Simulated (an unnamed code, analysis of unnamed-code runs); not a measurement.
# CsBr (Pm-3m), nudged elastic band: V_Br hop (4.2 Å) (q = +1), part 2 of 2

How high is the barrier when Br changes place in CsBr (Pm-3m)? The case: V_Br hop (4.2 Å), charge +1, in a cell of 54 host atoms with 1 Br taken out.

unnamed code; plane-wave PAW DFT, PBEsol; nudged elastic band between two relaxed defect structures at fixed charge in a uniform background; PAW set soft_1.

So far, barrier forward (eV): step 4 (nudged elastic band, charge +1, PBEsol) 0.406; step 6 (barrier from single points, PBEsol, denser k-mesh) 0.406; step 8 (barrier from single points, r2SCAN) 0.559.

### 9. Single point at the start point, HSE06

A whole band with exact exchange would cost too much, so three single points on the path found stand in. The start is shown; top and end are run alike.

This step: plane-wave PAW DFT, HSE06; single point of a defect supercell on a structure of the PBEsol path; PAW set soft_1.

Input file qp1.start.hse06/input.yaml:

```yaml
crystal:
  lattice:
    - [12.72793179, 0.0, 0.0]
    - [0.0, 12.72793179, 0.0]
    - [0.0, 0.0, 12.72793179]
  atoms:
    - { symbol: Cs, position: [-0.0002502, 0.00012203, -0.00013738] }
    - { symbol: Br, position: [0.16569834, 0.16609331, 0.16581576] }
[... 7 atom lines left out ...]
    - { symbol: Br, position: [0.17951291, 0.50020085, 0.49990291] }
[... 15 atom lines left out ...]
    - { symbol: Br, position: [0.49970941, 0.50016349, 0.17953954] }
[... 2 atom lines left out ...]
    - { symbol: Br, position: [0.49971837, 0.5002016, 0.82016096] }
[... 1 atom line left out ...]
    - { symbol: Br, position: [0.49973394, 0.83366901, 0.16639625] }
    - { symbol: Cs, position: [0.32516274, 0.67473991, 0.32527321] }
    - { symbol: Br, position: [0.49971703, 0.82042299, 0.4998544] }
    - { symbol: Cs, position: [0.3251125, 0.6748249, 0.67450692] }
    - { symbol: Br, position: [0.49972063, 0.83367032, 0.83334564] }
[... 9 atom lines left out ...]
    - { symbol: Br, position: [0.81991165, 0.5001972, 0.49985856] }
[... 4 atom lines left out ...]
    - { symbol: Cs, position: [0.67433308, 0.6748045, 0.32521634] }
    - { symbol: Br, position: [0.83320056, 0.8336572, 0.49987999] }
    - { symbol: Cs, position: [0.67429929, 0.67476182, 0.67444562] }
    - { symbol: Br, position: [0.83372363, 0.83421167, 0.83392216] }
total_charge: 1
basis:
  ecutwfc: 420
  xc_grid: 2
hamiltonian:
  xc: hse06
  pseudopotentials: { kind: paw, paw: { folder: soft_1 } }
kpoints:
  mp_grid: { grid: [1, 1, 1], shift: [0.25, 0.25, 0.25] }
scf:
  occupations: { method: fixed }
  max_iter: 150
output:
  forces: true
  eigenvalues: true
checkpoint:
  write: "../qp1.start.hse06.run"
  compress: false
  write_wavefunctions: false
  write_every: 100000
```

Launch:

```
dft run input.yaml --threads 4 --pin off --max-ram 8478MiB --backend cpu --events-out ev --progress --plain --runs-dir out
```

Run time: 5.5 min. Hardware: 4 threads of Arm Neoverse V1, shared host; peak memory 4.3 GiB.

The run was cut off at its time limit.

### 10. Single point at the top of the path, HSE06

The same for the top of the band.

This step: plane-wave PAW DFT, HSE06; single point of a defect supercell on a structure of the PBEsol path; PAW set soft_1.

Input file qp1.top.hse06/input.yaml:

```yaml
crystal:
  lattice:
    - [12.72793179, 0.0, 0.0]
    - [0.0, 12.72793179, 0.0]
    - [0.0, 0.0, 12.72793179]
  atoms:
    - { symbol: Cs, position: [-0.00028603, 0.0030597, -0.00013615] }
    - { symbol: Br, position: [0.16685618, 0.16675839, 0.16706707] }
[... 7 atom lines left out ...]
    - { symbol: Br, position: [0.17103692, 0.49822103, 0.4998981] }
[... 15 atom lines left out ...]
    - { symbol: Br, position: [0.49970557, 0.49820912, 0.17129954] }
[... 2 atom lines left out ...]
    - { symbol: Br, position: [0.49970585, 0.49820547, 0.82857565] }
[... 1 atom line left out ...]
    - { symbol: Br, position: [0.49969994, 0.83532079, 0.17129845] }
    - { symbol: Cs, position: [0.31592656, 0.6667521, 0.31574164] }
    - { symbol: Br, position: [0.49968079, 0.66675938, 0.49995814] }
    - { symbol: Cs, position: [0.31568924, 0.66676004, 0.68379864] }
    - { symbol: Br, position: [0.49969673, 0.83531342, 0.8285607] }
[... 9 atom lines left out ...]
    - { symbol: Br, position: [0.82832631, 0.49820868, 0.4998899] }
[... 4 atom lines left out ...]
    - { symbol: Cs, position: [0.68365108, 0.66675838, 0.31585586] }
    - { symbol: Br, position: [0.82832414, 0.83530826, 0.4998821] }
    - { symbol: Cs, position: [0.68386661, 0.66675614, 0.6836363] }
    - { symbol: Br, position: [0.83641707, 0.83710678, 0.83654018] }
total_charge: 1
basis:
  ecutwfc: 420
  xc_grid: 2
hamiltonian:
  xc: hse06
  pseudopotentials: { kind: paw, paw: { folder: soft_1 } }
kpoints:
  mp_grid: { grid: [1, 1, 1], shift: [0.25, 0.25, 0.25] }
scf:
  occupations: { method: fixed }
  max_iter: 150
output:
  forces: true
  eigenvalues: true
checkpoint:
  write: "../qp1.top.hse06.run"
  compress: false
  write_wavefunctions: false
  write_every: 100000
```

Elapsed: 2.7 min, on 4 threads; peak memory 4.3 GiB.

Residual by cycle:

cycle, log10 residual and a bar from the least value:
```
        1        1.5 ##############################
        2        0.2 ######################
        3       -0.7 #################
        4       -1.1 ##############
        5       -2.3 ######
        6       -3.3
```

The run was cut off at its time limit.

After 6 cycles the residual stands at 4.5e-4.

### 11. Single point at the end point, HSE06

The same for the end of the band.

This step: plane-wave PAW DFT, HSE06; single point of a defect supercell on a structure of the PBEsol path; PAW set soft_1.

Input file qp1.end.hse06/input.yaml:

```yaml
crystal:
  lattice:
    - [12.72793179, 0.0, 0.0]
    - [0.0, 12.72793179, 0.0]
    - [0.0, 0.0, 12.72793179]
  atoms:
    - { symbol: Cs, position: [-0.00027115, 0.00012631, -0.00015651] }
    - { symbol: Br, position: [0.16575546, 0.16731361, 0.16588745] }
[... 13 atom lines left out ...]
    - { symbol: Br, position: [0.17940958, 0.83337158, 0.49985023] }
[... 9 atom lines left out ...]
    - { symbol: Br, position: [0.4997111, 0.49983892, 0.1663438] }
[... 2 atom lines left out ...]
    - { symbol: Br, position: [0.49971388, 0.49983741, 0.83335056] }
[... 1 atom line left out ...]
    - { symbol: Br, position: [0.49968195, 0.83338523, 0.17964986] }
    - { symbol: Cs, position: [0.32508161, 0.65871993, 0.32524232] }
    - { symbol: Br, position: [0.49970664, 0.51315319, 0.49983847] }
    - { symbol: Cs, position: [0.32509757, 0.65872446, 0.67447765] }
    - { symbol: Br, position: [0.49972573, 0.83338594, 0.82004945] }
[... 9 atom lines left out ...]
    - { symbol: Br, position: [0.83320548, 0.49983869, 0.49985528] }
[... 4 atom lines left out ...]
    - { symbol: Cs, position: [0.67432706, 0.65871531, 0.32522242] }
    - { symbol: Br, position: [0.82000853, 0.83338345, 0.49984279] }
    - { symbol: Cs, position: [0.67433123, 0.65872406, 0.6744509] }
    - { symbol: Br, position: [0.83321043, 0.833342, 0.83335817] }
total_charge: 1
basis:
  ecutwfc: 420
  xc_grid: 2
hamiltonian:
  xc: hse06
  pseudopotentials: { kind: paw, paw: { folder: soft_1 } }
kpoints:
  mp_grid: { grid: [1, 1, 1], shift: [0.25, 0.25, 0.25] }
scf:
  occupations: { method: fixed }
  max_iter: 150
output:
  forces: true
  eigenvalues: true
checkpoint:
  write: "../qp1.end.hse06.run"
  compress: false
  write_wavefunctions: false
  write_every: 100000
```

It took 82 s on 4 threads; peak memory 2.8 GiB.

Residual by cycle:

cycle, log10 residual and a bar from the least value:
```
        1        1.5 ##############################
        2        0.2 ####################
        3       -0.6 #############
        4       -1.0 ###########
        5       -2.3
```

The run was cut off at its time limit.

After 5 cycles the residual stands at 0.0046.

### 12. Summary of results

```
barrier forward                                   : 0.41 eV
barrier backward                                  : 0.41 eV
end less start                                    : 0.00 eV
hop length                                        : 3.91 Å
band iterations, as the log counts them           : 4
barrier from single points, PBEsol, denser k-mesh : 0.41 eV
barrier from single points, r2SCAN                : 0.56 eV
```

In words: The top of the band lies 0.41 eV above the start and 0.41 eV above the end, which are alike in energy and neighbours. With an assumed prefactor of 1e13 per second it gives one hop a second along this one path at about 160 K; whether such hops link up through the crystal wasn't checked. At the top Br33 stands 3.31 Å from its nearest Cs, 0.34 Å closer than at the start. Across functionals on this path (PBEsol 0.406 and r2SCAN 0.559 eV) the forward values spread by 0.152 eV. The order of the top as a saddle was not checked for all atoms, so a bent path could be lower. No image-charge correction is applied; it largely cancels along a path if the charge stays localised alike. What this leaves open: one k-point off the zone centre stands for the whole zone; spin–orbit coupling, which can matter with heavy atoms, is left out.

[Logs are printed without paths, hosts, clocks, repeated set-up lines and the standing remarks that a program may print on its own settings, such as how far it seeks lower states.]

[Hosts, paths, dates, database ids (printed as entryN), source tags and the programs' standing remarks are cut or masked in the printed files.]
